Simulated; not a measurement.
## Li2Se (Fm-3m): from the cell to its phonons: the same by displaced supercells

DFT LDA, scalar-relativistic, plane waves, PAW.

Finite displacements in a 2×2×2 supercell give force constants from forces alone. They are exact at the wavevectors that the supercell holds, where they check the linear-response result.

input.yaml

```yaml
crystal:
  lattice:
    - [0.0, 2.9244602819, 2.9244602819]
    - [2.9244602819, 0.0, 2.9244602819]
    - [2.9244602819, 2.9244602819, 0.0]
  atoms:
    - { symbol: Li, position: [0.25, 0.25, 0.25] }
    - { symbol: Li, position: [0.75, 0.75, 0.75] }
    - { symbol: Se, position: [0.0, 0.0, 0.0] }
kpoints:
  mp_grid: { grid: [8, 8, 8] }
hamiltonian:
  xc: lda
scf:
  occupations: { method: fixed }
output:
  eigenvalues: true
phonons:
  method: fd
  supercell: [2, 2, 2]
  temperatures: { t_max: 1000, t_step: 50 }
  qpath:
    path:
      - [[0.0, 0.0, 0.0], [0.5, 0.0, 0.5], [0.625, 0.25, 0.625]]
      - [[0.375, 0.375, 0.75], [0.0, 0.0, 0.0], [0.5, 0.5, 0.5], [0.5, 0.25, 0.75], [0.5, 0.0, 0.5]]
    npoints: 10
  non_analytic_term:
    high_frequency_dielectric_tensor: [[4.4519, 0.0, 0.0], [0.0, 4.4519, 0.0], [0.0, 0.0, 4.4519]]
    born_effective_charges:
      - { species: Li, tensor: [[0.9208, 0.0, 0.0], [0.0, 0.9208, 0.0], [0.0, 0.0, 0.9208]] }
      - { species: Li, tensor: [[0.9208, 0.0, 0.0], [0.0, 0.9208, 0.0], [0.0, 0.0, 0.9208]] }
      - { species: Se, tensor: [[-1.8416, 0.0, 0.0], [0.0, -1.8416, 0.0], [0.0, 0.0, -1.8416]] }
    source: "zone-centre run at this cell"
```

Launch:

```
$ dft run input.yaml --threads 4 --pin off --max-ram 7168MiB --backend cpu --events-out ev --progress --plain --runs-dir out
```

Q: Predict the phonon branches and phonon density of states against wavenumber.

With 3 atoms in the cell there are 9 branches, three of them acoustic and zero at Γ. The masses differ by a factor of 11.4 (Se against Li): the 6 top branches, three for each Li, split off, and on this path no mode lies between 155 and 247 cm⁻¹.

This step gave:

- atoms in the supercell: 24
- sum-rule residual before enforcement: 4.58e-5 eV/Å²

Interpolated from a 2×2×2 supercell, rough between the solved points, with the LO-TO term (at Γ the limit along the path; where Γ stands inside the path, tables give the limit on arrival). The phonon branches at the labelled points (cm⁻¹):

```tsv
point	branch 1	branch 2	branch 3	branch 4	branch 5	branch 6	branch 7	branch 8	branch 9
Γ	0	0	0	302	302	364	364	364	394
halfway	83	83	121	279	279	317	370	370	432
X	118	118	154	261	266	266	370	370	475
halfway	116	123	150	257	269	277	369	372	467
U	111	133	140	255	277	297	367	377	448
jump to K	111	133	140	255	277	297	367	377	448
halfway	77	88	126	274	329	336	352	364	402
Γ	0	0	0	302	302	364	364	364	394
halfway	65	65	116	312	312	344	351	351	399
L	85	85	155	327	330	330	331	331	404
halfway	101	113	148	269	292	327	342	391	415
W	123	133	133	247	278	325	325	415	430
halfway	120	122	146	252	274	285	358	385	460
X	118	118	154	261	266	266	370	370	475
```

The phonon branches as a text plot (rows in cm⁻¹):

```
    465 |        ********                                     ***
    445 |       *        **                                 **
    425 |    ***           **                          *****
    405 |  **                ********     *******************
    386 |**               *****      *****           **      **
    366 |********************  ************        **         ***
    346 |  **                *******      ******  ******    **
    326 |    ***            ********          **************
    307 |***    *         ** **     **********    ****      *
    287 |   **** *     *** **    ****               ******** **
    267 |       *********** *****                     **    *****
    247 |              *****                            *******
    227 |
    208 |
    188 |
    168 |
    148 |        **************               ***********   *****
    129 |      **      ******  **            *         ********
    109 |    **  *************** *          *        ****      **
     89 |   *  **            **** **       *   *******
     69 |    **                 **  *     * ***
     49 |  **                     **     ***
     30 | **                        **  **
     10 |**                          ****
         Γ           X  U|K            Γ         L        W     X
```

Tetrahedra on a 18×18×18 mesh, mean over bins of 5 cm-1. Interpolated from a 2×2×2 supercell, rough between the solved points. Phonon density of states against wavenumber; read off at these points:

```tsv
wavenumber (cm⁻¹)	phonon density of states (1/cm⁻¹/cell)
2	1.0e-5
18	3.0e-4
38	0.00189
52	0.00432
68	0.00924
82	0.0227
102	0.0413
112	0.0463
118	0.0440
132	0.0162
142	0.0701
148	0.0435
168	0
182	0
198	0
218	0
232	0
248	0.00293
262	0.0256
278	0.0463
282	0.0452
298	0.0374
312	0.0326
332	0.0236
348	0.0438
362	0.0554
378	0.0318
398	0.0166
408	0.0313
412	0.0225
428	0.0163
442	0.00979
462	0.00483
478	0
```

Cost of the run (finite-displacement phonons, LDA, Li2Se, 3 atoms in the unit cell, k-mesh 8×8×8, cutoff 420 eV, supercell 2×2×2): 32 s of wall time on 4 threads of Arm Neoverse V2, shared host.

[Logs are printed without paths, hosts, clocks, repeated set-up lines and the standing remarks that a program may print on its own settings, such as how far it seeks lower states.]

[Hosts, paths, dates, database ids (printed as entryN), source tags and the programs' standing remarks are cut or masked in the printed files.]
